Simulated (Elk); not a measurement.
# YbAs: which magnetic order is lowest, part 2 of 2

Does YbAs prefer parallel or opposed moments, or none?

Elk 11.2.3 (patched build); PBE; all-electron APW+lo, Dirac cores, scalar-relativistic bands.

So far. Step 3 (Run 2 (antiferro q=(0,0,1/2) +-)): It was cut off while still iterating. More time helps where the residual falls; where it has stalled, the mixing must change. Step 4 (Start 3: antiferro q=(0,1/2,1/2) +-): It was cut off while still iterating. More time helps where the residual falls; where it has stalled, the mixing must change.

**5. Order 4, typed as no spin polarisation**

A run without seeds gives the energy of the state without moments.

File elk.in:

```
tasks
  0

xctype
  20

epsengy
  1e-05

maxscl
  100

rgkmax
  7.0

nempty
  12

swidth
  0.003

lmaxi
  3

sppath
  './'

avec
  0.00000000000 5.38382972906 5.38382972906
  5.38382972906 0.00000000000 5.38382972906
  5.38382972906 5.38382972906 0.00000000000

atoms
  2
  'Yb.in'
  1
  0.0000000000 0.0000000000 0.0000000000   0.000000 0.000000 0.000000
  'As.in'
  1
  0.5000000000 0.5000000000 0.5000000000   0.000000 0.000000 0.000000

ngridk
  8 8 8
```

Run with:

```sh
> OMP_NUM_THREADS=2 elk
```

Numbers of over 12 decimals in the logs are rounded to 6 here.

Output:

```text
Warning(gndstate): core states of species 2 leak from the muffin-tin :   0.1445221627E-03

--- INFO.OUT ---
┌─────────────────────────┐
│ Elk code version 11.2.3 │
└─────────────────────────┘

All units are atomic (Hartree, Bohr, etc.)

┌─────────────────────────────────────────────────┐
│ Ground-state run starting from atomic densities │
└─────────────────────────────────────────────────┘

Lattice vectors :
   0.000000000       5.383829729       5.383829729
   5.383829729       0.000000000       5.383829729
[...]
interstitial                :    2.964154383
 muffin-tins (core leakage)
  species : 1 (Yb)
   atom 1                    :    68.41040321     (  0.7365035017E-06)
  species : 2 (As)
   atom 1                    :    31.62544241     (  0.1445221627E-03)
 total in muffin-tins        :    100.0358456
 total calculated charge     :    102.9999799
 total charge                :    103.0000000
 error                       :   0.2005211556E-04

┌──────────────────────────────┐
│ Self-consistent loop stopped │
└──────────────────────────────┘

Warning : core states of species 2 leak from the muffin-tin :   0.1445221627E-03

Wrote STATE.OUT

[key lines of the parts left out:]
total energy                :     -16337.103303865
```

The job ended after 14 s (2 threads of Arm Neoverse V2, shared host; peak memory 0.09 GiB).

Numbers from this step:

- density of states at the Fermi level: 3.240 states/eV/cell
- final state: non-magnetic (no spin polarisation)

It ends in the same state without moments as the first start; the 0.064 meV between them is numerical noise.

**6. Ranking**

These are free energies at a smearing of 0.0816 eV, so its entropy term is in the differences. They are divided by the number of seeded atoms, so that cells of unlike size compare. Wavevectors q in the names are fractions of the reciprocal vectors of the first run's cell.

Orders:

```csv
start,final state,typed order kept,energy over the lowest (meV a seeded atom),largest sphere moment (μB),net moment (μB a primitive cell),DOS at the Fermi level (states/eV a primitive cell),mesh matched,CPU time (s)
ferro +,non-magnetic,no,0,0,0,3.24,yes,510.1
no spin polarisation,non-magnetic,-,0.06444,0,0,3.24,yes,25.39
```

**7. The lowest state with spin–orbit coupling**

Orbital moments arise only with spin–orbit coupling, and measured moments hold them.

The run goes on from the saved lowest state, with the moments along the z axis of the cell.

Changes to elk.in since step 5:

```diff
@@ -1,3 +1,4 @@
 tasks
-  0
+  1
+  15
 
@@ -5,2 +6,5 @@
   20
+
+reducebf
+  0.6
 
@@ -24,2 +28,11 @@
 
+spinpol
+  .true.
+
+spinorb
+  .true.
+
+cmagz
+  .true.
+
 sppath
@@ -36,3 +49,3 @@
   1
-  0.0000000000 0.0000000000 0.0000000000   0.000000 0.000000 0.000000
+  0.0000000000 0.0000000000 0.0000000000   0.000000 0.000000 -0.000100
   'As.in'
```

Run with:

```sh
> OMP_NUM_THREADS=2 elk
```

Output:

```text
Info(gndstate): no moment of its own; a second start begins; STATE.OUT holds the state before
Info(gndstate): the second start gave no lower state; one of another order, or behind a
 stronger field, isn't excluded
Warning(gndstate): core states of species 2 leak from the muffin-tin :   0.1445904131E-03
Warning(chksvso): spin-orbit splittings by the second variation are low [figures from our tests cut]: local-orbitals by j (lorbdm 7 and 8, zora) mend levels alone

--- INFO.OUT ---
┌─────────────────────────┐
│ Elk code version 11.2.3 │
└─────────────────────────┘

All units are atomic (Hartree, Bohr, etc.)

┌──────────────────────────────────────────┐
│ Ground-state run resuming from STATE.OUT │
└──────────────────────────────────────────┘

Lattice vectors :
   0.000000000       5.383829729       5.383829729
   5.383829729       0.000000000       5.383829729
   5.383829729       5.383829729       0.000000000

Species : 1 (Yb)
 parameters loaded from : Yb.in
 name : ytterbium
 nuclear charge    :   -70.00000000
 electronic charge :    70.00000000
 atomic mass :    315432.6237
 muffin-tin radius :    2.800000000
 number of radial points in muffin-tin :   1393
 inner part over the whole radius :   0.9982505074E-02
 number on inner part of muffin-tin    :    999
 approximate nuclear radius :   0.9904787079E-04
 number of mesh points to nuclear radius :    516
 atomic positions (lattice), magnetic fields (Cartesian) :
  1 :   0.00000000  0.00000000  0.00000000    0.00000000  0.00000000  0.00000000

Species : 2 (As)
 parameters loaded from : As.in
 name : arsenic
 nuclear charge    :   -33.00000000
 electronic charge :    33.00000000
 atomic mass :    136573.7220
 muffin-tin radius :    2.400000000
 number of radial points in muffin-tin :    993
 inner part over the whole radius :   0.9862024899E-02
 number on inner part of muffin-tin    :    702
 approximate nuclear radius :   0.7712558785E-04
 number of mesh points to nuclear radius :    341
 atomic positions (lattice), magnetic fields (Cartesian) :
  1 :   0.50000000  0.50000000  0.50000000    0.00000000  0.00000000  0.00000000

Total number of atoms per unit cell :    2
Total muffin-tin volume :    149.8581584
 ratio of muffin-tin to unit cell volume :   0.4801494621

Spin treatment :
 spin-polarised
 spin-orbit coupling
 global magnetic field (Cartesian) :    0.000000000       0.000000000       0.000000000
 collinear magnetisation in z-direction

Number of Bravais lattice symmetries :   48
Number of crystal symmetries         :    8
Crystal has inversion symmetry
Real symmetric eigensolver will be used

k-point grid :      8     8     8
k-point offset :    0.000000000       0.000000000       0.000000000
k-point set is reduced with full crystal symmetry group
Total number of k-points :       78

Muffin-tin radius times maximum |G+k| :    7.000000000
 using average radius
Maximum |G+k| for APW functions       :    2.692307692
Maximum (1/2)|G+k|²                   :    3.624260355
Maximum |G| for potential and density :    12.00000000
Constant for pseudocharge density :    8
 order of it for each species :   15  15
 order of it for pair densities of each species (exact exchange by exxq0 0: 15) :   11   8
Radial integration step length :    1

G-vector grid sizes :     30    30    30
Number of G-vectors :     9185

Maximum angular momentum used for
 APW functions            :    8
 outer part of muffin-tin :    6
 inner part of muffin-tin :    3

Number of empty states         :     24
Total number of valence states :     88
Total number of core states    :     64

Third-order local-orbitals added for an l without core states : T
Total number of local-orbitals :     54

Exchange-correlation functional :     20     0     0
 Perdew-Burke-Ernzerhof, Phys. Rev. Lett. 77, 3865 (1996)
 gradient requirement :    1
 generalised gradient approximation (GGA)

Smearing type :    3
 Fermi-Dirac
Smearing width :   0.3000000000E-02
Effective electronic temperature (K) :    947.3250744

Mixing type :    3
 Broyden mixing, J. Phys. A: Math. Gen. 17, L317 (1984)

Potential read in from STATE.OUT

┌──────────────────────────────┐
│ Self-consistent loop started │
└──────────────────────────────┘

[... earlier loops left out ...]

┌──────────────────┐
│ Loop number : 39 │
└──────────────────┘

Energies :
 Fermi                       :     0.215368
 sum of occupied eigenvalues :     -9913.4854519294
 electron kinetic            :      17950.796847619
 core electron kinetic       :      17324.570258835
 Coulomb                     :     -33909.386973005
 Coulomb potential           :     -27369.760322090
 nuclear-nuclear             :     -1508.8378773919
 electron-nuclear            :     -37460.850673867
 Hartree                     :      5060.3015782540
 Madelung                    :     -20224.506811960
 xc potential                :     -494.52197735131
 xc effective B-field        :    -0.10660034762790E-06
 external B-field            :      0.000000
 exchange                    :     -372.74032967565
 correlation                 :     -5.789381
 electron entropic           :    -0.40550652931760E-02
 total energy                :     -16337.123890782
 (external B-field energy excluded from total)

Density of states at Fermi energy :    114.3668253
 (states/Hartree/unit cell)

Estimated indirect band gap :   0.1272013519E-02
 from k-point 3 to k-point 22
Estimated direct band gap   :   0.1110870947E-01
 at k-point 12

Charges :
 core                        :    64.00000000
 valence                     :    39.00000000
 interstitial                :    2.981638480
 muffin-tins (core leakage)
  species : 1 (Yb)
   atom 1                    :    68.38677675     (  0.7219728033E-06)
  species : 2 (As)
   atom 1                    :    31.63158477     (  0.1445904131E-03)
 total in muffin-tins        :    100.0183615
 total calculated charge     :    102.9998386
 total charge                :    103.0000000
 error                       :   0.1614369646E-03

Moments :
 interstitial                :   0.9296329184E-05
 muffin-tins
  species : 1 (Yb)
   atom 1                    :   0.9681266495E-04
  species : 2 (As)
   atom 1                    :   0.1546689143E-04
 total in muffin-tins        :   0.1122795564E-03
 total moment                :   0.1215758856E-03

┌──────────────────────────────┐
│ Self-consistent loop stopped │
└──────────────────────────────┘

Warning : core states of species 2 leak from the muffin-tin :   0.1445904131E-03

Wrote STATE.OUT
```

Elapsed: 9.9 min, on 2 threads; peak memory 0.26 GiB; 19 min of CPU time.

The moments died away, and this build then starts once more from a stronger push, within the same count of loops. That gave no lower state.

Read from the output:

```yaml
final_state: non-magnetic
```

Orbital moment <L> in the sphere by atom:

```csv
atom,x (μB),y (μB),z (μB),size
Yb1,0.0000,0.0000,0.0001,0.0001
As2,0.0000,0.0000,0.0000,0.0000
```

**8. What came out**

| Quantity | Value |
| --- | --- |
| lower run | without moments |
| largest site moment | 0 μB |

In words: No opposed order could be compared. The parallel start holds moments up to 0 μB. 2 starts gave no converged result and are missing from the ranking; when cut off, the typed pattern was already lost. No antiferromagnetic order was obtained, so the session says nothing on how the moments order.

[Logs and program files are shortened in this print: banners, set-up blocks, solver, clock and traceback lines can be left out without a mark of their own.]

[Logs are printed without paths, hosts, clocks, repeated set-up lines and the standing remarks that a program may print on its own settings, such as how far it seeks lower states.]

[Hosts, paths, dates, database ids (printed as entryN), source tags and the programs' standing remarks are cut or masked in the printed files.]

[Where a cell is said to come from a database of computed structures, the database is the Materials Project.]
